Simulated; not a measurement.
## Charge state +1 of vanadium_Si in SiC (P6_3mc)

Aim: the structure, spin and electronic states of vanadium_Si in SiC (P6_3mc) with charge +1. The model is a cell of 108 host atoms with 1 Si taken out and 1 V put in.

Calculated with an electronic-structure code; plane-wave PAW DFT, r2SCAN; relaxation and single points of a defect supercell at fixed charge in a uniform background.

**1. Set-up**

The cell holds 108 atoms: 53 Si, 54 C and 1 V. Cell: a = 9.236 Å, b = 9.236 Å, c = 15.108 Å, α = 90.0°, β = 90.0°, γ = 120.0°. It derives from SiC (space group P6_3mc). Nearest the centre at fractional (0.667, 0.667, 0.500): V101 at 0.00 Å, C71 at 1.89 Å, C107 at 1.89 Å, C59 at 1.89 Å, C104 at 1.89 Å, Si77 at 3.08 Å, Si53 at 3.08 Å, Si5 at 3.08 Å. The cell carries charge +1.

Known beforehand: the electronic dielectric constant, (7.09, 7.09, 7.35), and the static one, (10.43, 10.43, 10.95), computed on the host (DFPT, PBEsol, on the r2SCAN cell), and a cell off the functional's own equilibrium shifts the ionic part.

The cell's shortest repeat is 9.2 Å.

**2. Relaxation, r2SCAN**

Random displacements of about 0.05 Å break the site symmetry at the start, so that the relaxation can reach a distorted minimum if there is one. Forces are taken at one point at (¼, ¼, ¼). The cell holds 1 electron fewer than the neutral one, with a uniform background that keeps it neutral on the whole.

File qp1.relax/input.yaml:

```yaml
crystal:
  lattice:
    - [9.23599493, 0.0, 0.0]
    - [-4.61799746, 7.99860624, 0.0]
    - [0.0, 0.0, 15.1078644]
  atoms:
    - { symbol: Si, position: [0.11111111, 0.22222222, 0.8329854] }
    - { symbol: Si, position: [0.22222222, 0.11111111, 0.3329854] }
[... 2 atom lines left out ...]
    - { symbol: Si, position: [0.0, 0.0, 0.49972248] }
[... 2 atom lines left out ...]
    - { symbol: C, position: [0.0, 0.0, 0.37436694] }
[... 2 atom lines left out ...]
    - { symbol: C, position: [0.22222222, 0.11111111, 0.54152848] }
[... 2 atom lines left out ...]
    - { symbol: Si, position: [0.22222222, 0.44444444, 0.3329854] }
    - { symbol: Si, position: [0.22222222, 0.44444444, 0.66650102] }
[... 7 atom lines left out ...]
    - { symbol: C, position: [0.22222222, 0.44444444, 0.54152848] }
[... 5 atom lines left out ...]
    - { symbol: Si, position: [0.0, 0.66666667, 0.49972248] }
[... 2 atom lines left out ...]
    - { symbol: C, position: [0.0, 0.66666667, 0.37436694] }
    - { symbol: C, position: [0.11111111, 0.88888889, 0.70799668] }
[... 1 atom line left out ...]
    - { symbol: C, position: [0.22222222, 0.77777778, 0.54152848] }
[... 5 atom lines left out ...]
    - { symbol: Si, position: [0.33333333, 0.0, 0.49972248] }
[... 3 atom lines left out ...]
    - { symbol: C, position: [0.44444444, 0.22222222, 0.70799668] }
[... 1 atom line left out ...]
    - { symbol: C, position: [0.55555556, 0.11111111, 0.54152848] }
[... 2 atom lines left out ...]
    - { symbol: Si, position: [0.55555556, 0.44444444, 0.3329854] }
    - { symbol: Si, position: [0.55555556, 0.44444444, 0.66650102] }
[... 1 atom line left out ...]
    - { symbol: Si, position: [0.33333333, 0.33333333, 0.49972248] }
[... 2 atom lines left out ...]
    - { symbol: C, position: [0.33333333, 0.33333333, 0.37436694] }
    - { symbol: C, position: [0.44444444, 0.55555556, 0.70799668] }
    - { symbol: C, position: [0.55555556, 0.44444444, 0.20799668] }
    - { symbol: C, position: [0.55555556, 0.44444444, 0.54152848] }
[... 2 atom lines left out ...]
    - { symbol: Si, position: [0.55555556, 0.77777778, 0.3329854] }
    - { symbol: Si, position: [0.55555556, 0.77777778, 0.66650102] }
[... 1 atom line left out ...]
    - { symbol: Si, position: [0.33333333, 0.66666667, 0.49972248] }
[... 2 atom lines left out ...]
    - { symbol: C, position: [0.33333333, 0.66666667, 0.37436694] }
    - { symbol: C, position: [0.44444444, 0.88888889, 0.70799668] }
    - { symbol: C, position: [0.55555556, 0.77777778, 0.20799668] }
    - { symbol: C, position: [0.55555556, 0.77777778, 0.54152848] }
[... 2 atom lines left out ...]
    - { symbol: Si, position: [0.88888889, 0.11111111, 0.3329854] }
    - { symbol: Si, position: [0.88888889, 0.11111111, 0.66650102] }
[... 1 atom line left out ...]
    - { symbol: Si, position: [0.66666667, 0.0, 0.49972248] }
[... 2 atom lines left out ...]
    - { symbol: C, position: [0.66666667, 0.0, 0.37436694] }
[... 2 atom lines left out ...]
    - { symbol: C, position: [0.88888889, 0.11111111, 0.54152848] }
[... 2 atom lines left out ...]
    - { symbol: Si, position: [0.88888889, 0.44444444, 0.3329854] }
    - { symbol: Si, position: [0.88888889, 0.44444444, 0.66650102] }
[... 1 atom line left out ...]
    - { symbol: Si, position: [0.66666667, 0.33333333, 0.49972248] }
[... 2 atom lines left out ...]
    - { symbol: C, position: [0.66666667, 0.33333333, 0.37436694] }
    - { symbol: C, position: [0.77777778, 0.55555556, 0.70799668] }
[... 1 atom line left out ...]
    - { symbol: C, position: [0.88888889, 0.44444444, 0.54152848] }
[... 2 atom lines left out ...]
    - { symbol: Si, position: [0.88888889, 0.77777778, 0.3329854] }
    - { symbol: Si, position: [0.88888889, 0.77777778, 0.66650102] }
[... 1 atom line left out ...]
    - { symbol: V, position: [0.66666667, 0.66666667, 0.49972248] }
[... 2 atom lines left out ...]
    - { symbol: C, position: [0.66666667, 0.66666667, 0.37436694] }
    - { symbol: C, position: [0.77777778, 0.88888889, 0.70799668] }
    - { symbol: C, position: [0.88888889, 0.77777778, 0.20799668] }
    - { symbol: C, position: [0.88888889, 0.77777778, 0.54152848] }
    - { symbol: C, position: [0.77777778, 0.88888889, 0.04152848] }
  host:
    repeats: [3, 3, 1]
    atoms:
      - { symbol: Si, position: [0.33333333, 0.66666667, 0.8329854] }
      - { symbol: Si, position: [0.66666667, 0.33333333, 0.3329854] }
      # ... 10 more atoms of the perfect host
total_charge: 1
basis:
  ecutwfc: 500
  xc_grid: 2
hamiltonian:
  xc: r2scan
  pseudopotentials: { kind: paw, paw: { folder: soft_1 } }
kpoints:
  mp_grid: { grid: [1, 1, 1], shift: [0.25, 0.25, 0.25] }
scf:
  occupations: { method: fixed }
  max_iter: 60
output:
  forces: true
  charged_corrections:
    epsilon: [7.09, 7.09, 7.35]
    static_epsilon: [10.43, 10.43, 10.95]
    defect_position: [0.666667, 0.666667, 0.499722]
relax:
  f_tol: 0.02
  max_steps: 80
  random_displacement: { amplitude: 0.05, seed: 4592 }
checkpoint:
  write: "../qp1.relax.run"
  compress: false
  write_wavefunctions: true
  write_every: 100000
```

Run with:

```
$ dft run input.yaml --threads 4 --pin off --max-ram 15073MiB --backend cpu --events-out ev --progress --plain --runs-dir out
```

Numbers of over 12 decimals in the logs are rounded to 6 here.

Output:

```text
[... repeated set-up lines and file paths are left out, and long positions are rounded to six places ...]
Engine: dft, aarch64-unknown-linux-gnu
Pseudopotentials: kind: paw
Pseudopotential: Si, paw, valence charge 4, recommended cutoff 500 eV (meta_gga), soft_1/Si.paw
Pseudopotential: C, paw, valence charge 4, recommended cutoff 500 eV (meta_gga), soft_1/C.paw
Pseudopotential: V, paw, valence charge 13, recommended cutoff 500 eV (meta_gga), soft_1/V.paw
Functional definition: r2SCAN
  parameter k0 = 0.174
  parameter k1 = 0.065
  parameter a1 = 4.9479
  exchange = r2scan_x(k0 = k0, k1 = k1, a1 = a1)
  correlation = r2scan_c
Crystal: 108 atoms, lattice volume = 1116.095 Å³
Basis set: ecut = 500 eV, 28399 PW (Γ), exchange–correlation on 144×144×240 points (8 copies of the dense FFT grid, shifted against one another)
Bands: 328, of which v1, the nominal top of the filled ones, is band 220 counted from 1 (219 counted from 0)
Symmetry: 1 space group operations
k-points: 1
Non-local potential: Si, projectors of the file, l = 0: 2, l = 1: 2, l = 2: 1
Non-local potential: C, projectors of the file, l = 0: 2, l = 1: 2, l = 2: 1
Non-local potential: V, projectors of the file, l = 0: 3, l = 1: 2, l = 2: 3, l = 3: 1
PAW form: soft (Blöchl's): semilocal exchange-correlation on the pseudo side does not see the compensation charge
PAW frozen core: Si, regenerated for the run's functional (the file was generated under x = pbe(κ = 0.804, μ = 0.219515), c = pbe(β = 0.066725))
PAW frozen core: C, regenerated for the run's functional (the file was generated under x = pbe(κ = 0.804, μ = 0.219515), c = pbe(β = 0.066725))
PAW frozen core: V, regenerated for the run's functional (the file was generated under x = pbe(κ = 0.804, μ = 0.219515), c = pbe(β = 0.066725))
PAW one-centre angular grid: Si, 302 points (default); XC on 160 Gauss nodes
PAW one-centre angular grid: C, 302 points (default); XC on 219 of its mesh's 2255 points in the sphere
PAW one-centre angular grid: V, 590 points (default); XC on 160 Gauss nodes
Initial density: superposition of atomic densities (chi_scale 0.1, normalization cell, long waves kept (reshape's long-wave potential 0.25 eV rms))
Initial wavefunctions: pseudopotential atomic-orbital guess
Functional: x = r2scan, c = r2scan; τ floored in thin density (d = 2e-4 eV/Å³)
SCF iter   1: F=—  HF=-50478.637867 eV  |F-HF|=—  |Δ(HF+E_count)|=         —  Δρ=1.33e-1  dr2=2.46e2  dr2_τ=2.75e1  ethr=3.10e-3  ⟨swp⟩=4.0  Hψ=1111  notcnv=0  defer=106
preconditioner: auto → Resta (q_TF=auto, 2.336 Å⁻¹)  ε∞=4.0  [insulator: Δε(μ)=0.979 eV  Ē_g=13.392 eV  n_scr=244 (ndim 8)  ℏωp=23.1 eV  f_vac=0.000  ε∞_Penn≈4.0]
SCF iter   2: F=—  HF=-50416.966224 eV  |F-HF|=—  |Δ(HF+E_count)|=    6.17e1  Δρ=4.97e-2  dr2=2.71e1  dr2_τ=2.78e0  ethr=3.10e-3  ⟨swp⟩=3.0  Hψ=678  notcnv=0  defer=106
SCF iter   3: F=—  HF=-50418.742873 eV  |F-HF|=—  |Δ(HF+E_count)|=    1.78e0  Δρ=2.45e-2  dr2=7.14e0  dr2_τ=2.50e-1  ethr=3.10e-3  ⟨swp⟩=4.0  Hψ=784  notcnv=0  defer=103
SCF iter   4: F=—  HF=-50421.121816 eV  |F-HF|=—  |Δ(HF+E_count)|=    2.38e0  Δρ=5.44e-2  dr2=5.57e1  dr2_τ=1.48e0  ethr=1.62e-3  ⟨swp⟩=4.0  Hψ=796  notcnv=0  defer=106  recentre
SCF iter   5: F=—  HF=-50419.004274 eV  |F-HF|=—  |Δ(HF+E_count)|=    2.12e0  Δρ=1.15e-2  dr2=2.69e0  dr2_τ=6.24e-2  ethr=1.62e-3  ⟨swp⟩=4.0  Hψ=795  notcnv=0  defer=104
SCF iter   6: F=—  HF=-50418.740422 eV  |F-HF|=—  |Δ(HF+E_count)|=   2.64e-1  Δρ=5.54e-3  dr2=6.32e-1  dr2_τ=1.36e-2  ethr=6.11e-4  ⟨swp⟩=3.0  Hψ=235  notcnv=0  defer=106
SCF iter   7: F=—  HF=-50418.687322 eV  |F-HF|=—  |Δ(HF+E_count)|=   5.31e-2  Δρ=1.34e-3  dr2=2.51e-2  dr2_τ=9.43e-4  ethr=1.44e-4  ⟨swp⟩=4.0  Hψ=454  notcnv=0  defer=106
SCF iter   8: F=—  HF=-50418.685534 eV  |F-HF|=—  |Δ(HF+E_count)|=   1.79e-3  Δρ=2.26e-4  dr2=7.15e-4  dr2_τ=6.22e-5  ethr=5.70e-6  ⟨swp⟩=3.0  Hψ=451  notcnv=0  defer=106
SCF iter   9: F=—  HF=-50418.684991 eV  |F-HF|=—  |Δ(HF+E_count)|=   5.43e-4  Δρ=8.02e-5  dr2=1.14e-4  dr2_τ=4.58e-6  ethr=1.63e-7  ⟨swp⟩=2.0  Hψ=425  notcnv=0  defer=106
SCF iter  10: F=-50418.684982 eV  HF=-50418.684986 eV  |F-HF|=4.18e-6  |Δ(HF+E_count)|=   4.88e-6  Δρ=1.89e-5  dr2=7.05e-6  dr2_τ=6.06e-7  ethr=2.27e-9  ⟨swp⟩=3.0  Hψ=1114  notcnv=0
SCF 1 converged in 10 iterations: F = -50418.684982 eV  dr2 = 7.05e-6
  greatest PAW one-centre occupation: 0.999 electrons in one spin orbital (limit 2), on the V atom at site 100 (counted from 0), in its partial waves of l = 0
relax step   1: F+E_penalty+E_count = -50418.68498195 eV  Δ(F+E_penalty+E_count) = +0.000e0 eV  max|allowed force component| = 2.629e0 eV/Å  Δτ_max = 0.0000 Å  (10 SCF iters, dr2 threshold 1.00e-5 eV, accepted)
[... the SCF cycles and remarks between the steps are left out from here to the last step ...]
relax step   2: F+E_penalty+E_count = -50421.61113056 eV  Δ(F+E_penalty+E_count) = -2.926e0 eV  max|allowed force component| = 1.201e0 eV/Å  Δτ_max = 0.0714 Å  (7 SCF iters, dr2 threshold 1.00e-4 eV, accepted)
relax step   3: F+E_penalty+E_count = -50422.49602087 eV  Δ(F+E_penalty+E_count) = -8.849e-1 eV  max|allowed force component| = 1.013e-1 eV/Å  Δτ_max = 0.0424 Å  (6 SCF iters, dr2 threshold 9.02e-5 eV, accepted)
relax step   4: F+E_penalty+E_count = -50422.49522945 eV  Δ(F+E_penalty+E_count) = +7.914e-4 eV  max|allowed force component| = 1.766e-1 eV/Å  Δτ_max = 0.0180 Å  (6 SCF iters, dr2 threshold 6.41e-7 eV, rejected (line search))
SCF iter   1: F=—  HF=-50422.495624 eV  |F-HF|=—  |Δ(HF+E_count)|=         —  Δρ=7.04e-4  dr2=4.40e-3  dr2_τ=1.13e-2  ethr=1.16e-5  ⟨swp⟩=5.0  Hψ=627  notcnv=0  defer=106
SCF iter   2: F=—  HF=-50422.500143 eV  |F-HF|=—  |Δ(HF+E_count)|=   4.52e-3  Δρ=3.86e-4  dr2=1.03e-3  dr2_τ=7.07e-5  ethr=1.00e-6  ⟨swp⟩=2.0  Hψ=558  notcnv=0  defer=106
SCF iter   3: F=—  HF=-50422.500151 eV  |F-HF|=—  |Δ(HF+E_count)|=   8.00e-6  Δρ=1.11e-4  dr2=1.68e-4  dr2_τ=1.09e-5  ethr=2.35e-7  ⟨swp⟩=2.0  Hψ=447  notcnv=0  defer=106
SCF iter   4: F=—  HF=-50422.500223 eV  |F-HF|=—  |Δ(HF+E_count)|=   7.17e-5  Δρ=1.63e-4  dr2=4.60e-4  dr2_τ=1.54e-5  ethr=3.81e-8  ⟨swp⟩=2.0  Hψ=447  notcnv=0  defer=106  recentre
SCF iter   5: F=—  HF=-50422.500177 eV  |F-HF|=—  |Δ(HF+E_count)|=   4.60e-5  Δρ=3.74e-5  dr2=1.66e-5  dr2_τ=3.39e-7  ethr=3.81e-8  ⟨swp⟩=2.0  Hψ=447  notcnv=0  defer=106
SCF iter   6: F=—  HF=-50422.499729 eV  |F-HF|=—  |Δ(HF+E_count)|=   4.48e-4  Δρ=6.28e-6  dr2=4.28e-7  dr2_τ=1.98e-8  ethr=3.78e-9  ⟨swp⟩=2.0  Hψ=437  notcnv=0  defer=103
SCF iter   7: F=-50422.499729 eV  HF=-50422.499729 eV  |F-HF|=4.85e-9  |Δ(HF+E_count)|=   1.11e-7  Δρ=1.28e-6  dr2=1.33e-8  dr2_τ=1.09e-9  ethr=2.27e-11  ⟨swp⟩=4.0  Hψ=934  notcnv=0
SCF 5 converged in 7 iterations: F = -50422.499729 eV  dr2 = 1.33e-8
relax step   5: F+E_penalty+E_count = -50422.49972883 eV  Δ(F+E_penalty+E_count) = -3.708e-3 eV  max|allowed force component| = 1.040e-2 eV/Å  Δτ_max = 0.0069 Å  (7 SCF iters, accepted)
NSCF: frozen V_eff on 1 k-points
the band table was solved once a step of the walk had ended and its energy, with any forces and stress, was formed, with the checks that follow a solve (1765 applications of the Hamiltonian). They found nothing against the state; [...]
iter 1 solved again at ethr=2.99e-12 eV; its pass at ethr=3.10e-3 eV (dr2=1.31e-8 eV) is discarded
SCF iter   1: F=—  HF=-50422.499729 eV  |F-HF|=—  |Δ(HF+E_count)|=         —  Δρ=1.28e-6  dr2=1.33e-8  dr2_τ=1.09e-9  ethr=2.99e-12  ⟨swp⟩=1.0  Hψ=913  notcnv=0
SCF iter   2: F=-50422.499729 eV  HF=-50422.499729 eV  |F-HF|=3.32e-9  |Δ(HF+E_count)|=   6.58e-9  Δρ=9.75e-7  dr2=1.07e-8  dr2_τ=4.72e-10  ethr=2.99e-12  ⟨swp⟩=3.0  Hψ=772  notcnv=0
SCF 6 converged in 2 iterations: F = -50422.499729 eV  dr2 = 1.07e-8
NSCF: frozen V_eff on 1 k-points
the band table was solved once a step of the walk had ended and its energy, with any forces and stress, was formed, with the checks that follow a solve (1056 applications of the Hamiltonian). They found nothing against the state; [...]
SCF converged after 2 iterations
Free energy (F): -50422.499729 eV
Harris-Foulkes:  -50422.499729 eV  (|F-HF|=3.32e-9)
Internal energy: -50422.499729 eV  (E = F + TS)
E sigma→0 (E₀):  -50422.499729 eV
Fermi energy:    9.169962 eV
--- Per-component energies (eV) ---
  E_band       = 1114.474957
  E_kinetic    = 7443.797225
  E_local      = -7085.887579  (includes V_loc(G=0)·N_el)
  E_nonlocal   = 2435.780091
  E_hartree    = 2596.963069
  E_xc         = -5524.157089
  E_vxc        = -6455.465410  (∫ρ·V_xc dr)
  E_paw        = -34088.693988  (= ΣΔE_a)
  E_vpaw       = -721.514325  (= ΣTr[D̂ρ^β])
  E_aug_tail   = 0.001416  (compensation charges beyond the density's cutoff)
  E_vtau       = 303.833074  (kinetic-family band-sum trace: ∫τ·v_τ [+ j·A + Jᵃ·Aᵃ] dr)
  E_ewald      = -16194.648351
  E_core_change = -5.654524  (= ΣΔE_core)
  E_smearing   = -0.000000  (= −TS)
  E_closure    = 0.000000  (closes the sum)
  E_deformation_potential = 18.188914  (in the stress; not in F)
  Σ components = -50422.499729   (vs F -50422.499729, Δ=0.00e0)
--- Forces (eV/Å), atoms counted from 1 ---
  atom   1  Si     0.00237860    -0.00562066    -0.00303421
  atom   2  Si     0.00114285     0.00042363     0.00211312
  [... 2 atoms left out ...]
  atom   5  Si     0.00224868     0.00279014    -0.00073979
  [... 47 atoms left out ...]
  atom  53  Si     0.00127374     0.00031247     0.00314278
  [... 5 atoms left out ...]
  atom  59  C     -0.00691862    -0.00448108     0.00034189
  [... 5 atoms left out ...]
  atom  65  Si     0.00107853    -0.00400934     0.00407169
  [... 5 atoms left out ...]
  atom  71  C     -0.00761752    -0.00126615    -0.00329800
  [... 5 atoms left out ...]
  atom  77  Si     0.00194023     0.00193812     0.00056888
  [... 11 atoms left out ...]
  atom  89  Si     0.00138291    -0.00088265    -0.00044995
  [... 11 atoms left out ...]
  atom 101  V      0.00071656    -0.00539656     0.00326636
  [... 2 atoms left out ...]
  atom 104  C      0.00058226     0.00322025    -0.00803892
  [... 2 atoms left out ...]
  atom 107  C     -0.00311083     0.00367104    -0.00152185
  [... 1 atom left out ...]
  max |Σ_I F_I| component: 6.72e-2 eV/Å
--- Charged-cell corrections in eV (Makov–Payne, q = +1.000 e, ε = [10.430, 10.430, 10.950]) ---
  F (periodic)     = -50422.499729  (uncorrected; the corrections below are reported, never added to it)
  E_corr1          = +0.166523  (monopole, q²α_M/2ε̄L, of the cell on which ε is isotropic)
  F Makov-Payne    = -50422.333206  (F + E_corr1; no measured alignment; for a localised charge, not one spread in a band: unchecked)
  no potential alignment in this run, which stands beside a crystal: run the host's input off dft write-host-input, and read the two finished runs by dft place-levels (neither reads a slab, a wire or a sheet, whose cell leaves a vacuum)
--- Band table (eV) ---
  k-point 0: bands = ["-57.5821", "-30.3786", "-30.3273", "-30.3033", [... 320 left out ...] "18.1328", "18.1437", "18.1665", "18.1805"]
--- Relaxed structure (5 steps of the walk, 4 accepted, 0 SCFs on fresh bases) ---
  F+E_penalty+E_count = -50422.49972883 eV   max|allowed force component| = 1.040e-2 eV/Å
  atoms:
    - { symbol: Si, position: [0.111060, 0.221423, 0.833149] }
    - { symbol: Si, position: [0.221583, 0.110937, 0.332153] }
    [... 2 atoms left out ...]
    - { symbol: Si, position: [0.000534, 0.002218, 0.498997] }
    [... 47 atoms left out ...]
    - { symbol: Si, position: [0.330229, 0.331916, 0.499011] }
    [... 5 atoms left out ...]
    - { symbol: C, position: [0.555192, 0.441674, 0.542360] }
    [... 5 atoms left out ...]
    - { symbol: Si, position: [0.329365, 0.664857, 0.498642] }
    [... 5 atoms left out ...]
    - { symbol: C, position: [0.552414, 0.780150, 0.542155] }
    [... 5 atoms left out ...]
    - { symbol: Si, position: [0.667697, 0.003145, 0.498649] }
    [... 11 atoms left out ...]
    - { symbol: Si, position: [0.668126, 0.332861, 0.498891] }
    [... 11 atoms left out ...]
    - { symbol: V, position: [0.664861, 0.667523, 0.498663] }
    [... 2 atoms left out ...]
    - { symbol: C, position: [0.665493, 0.667265, 0.372604] }
    [... 2 atoms left out ...]
    - { symbol: C, position: [0.890854, 0.777324, 0.542290] }
    [... 1 atom left out ...]
```

Wall time 3.3 min (4 threads of Arm Neoverse V1, shared host); peak memory 3.1 GiB.

The steps of the relaxation:

| step | energy less that of the first step (eV) | largest force component (eV/Å) |
| --- | --- | --- |
| 1 | 0.0000 | 2.6287 |
| 2 | -2.9261 | 1.2012 |
| 3 | -3.8110 | 0.1013 |
| 4 | -3.8102 | 0.1766 |
| 5 | -3.8147 | 0.0104 |

Relaxation step 4 was tried and not accepted.

The atoms that moved most (Å, from the sites as typed, ahead of the random displacement, the mean shift of all atoms taken out):

| atom | dx | dy | dz | length |
| --- | --- | --- | --- | --- |
| C71 | -0.038 | 0.022 | 0.011 | 0.045 |
| Si62 | -0.034 | 0.020 | -0.013 | 0.041 |
| Si65 | -0.026 | -0.011 | -0.015 | 0.032 |
| Si77 | -0.003 | 0.028 | -0.015 | 0.032 |
| Si63 | 0.001 | -0.001 | 0.032 | 0.032 |
| Si51 | 0.004 | 0.004 | 0.029 | 0.030 |
| Si98 | 0.020 | 0.019 | -0.010 | 0.029 |
| Si50 | -0.006 | -0.026 | -0.010 | 0.029 |

The largest force component ends at 0.0104 eV/Å, within the tolerance of 0.02 eV/Å. The energy fell by 3.81 eV, counted from the randomly displaced start.

Neighbours of V101 at the end:

| atom | distance (Å) |
| --- | --- |
| C104 | 1.904 |
| C71 | 1.916 |
| C59 | 1.924 |
| C107 | 1.924 |
| Si65 | 3.086 |
| Si77 | 3.087 |
| Si62 | 3.093 |
| Si53 | 3.095 |
| Si5 | 3.096 |
| Si50 | 3.101 |
| Si98 | 3.101 |
| Si89 | 3.106 |
| Si29 | 3.107 |
| Si63 | 3.108 |
| Si99 | 3.122 |
| Si51 | 3.123 |

(Part 1 of 2 ends here.)

[Logs are printed without paths, hosts, clocks, repeated set-up lines and the standing remarks that a program may print on its own settings, such as how far it seeks lower states.]

[Hosts, paths, dates, database ids (printed as entryN), source tags and the programs' standing remarks are cut or masked in the printed files.]

[A defect's name tells the site on which it was built; relaxed atoms can leave that site.]

[For some hosts the program warned that the k-mesh of the response run may be too coarse for force constants and the static dielectric constant; such warnings are not shown here.]
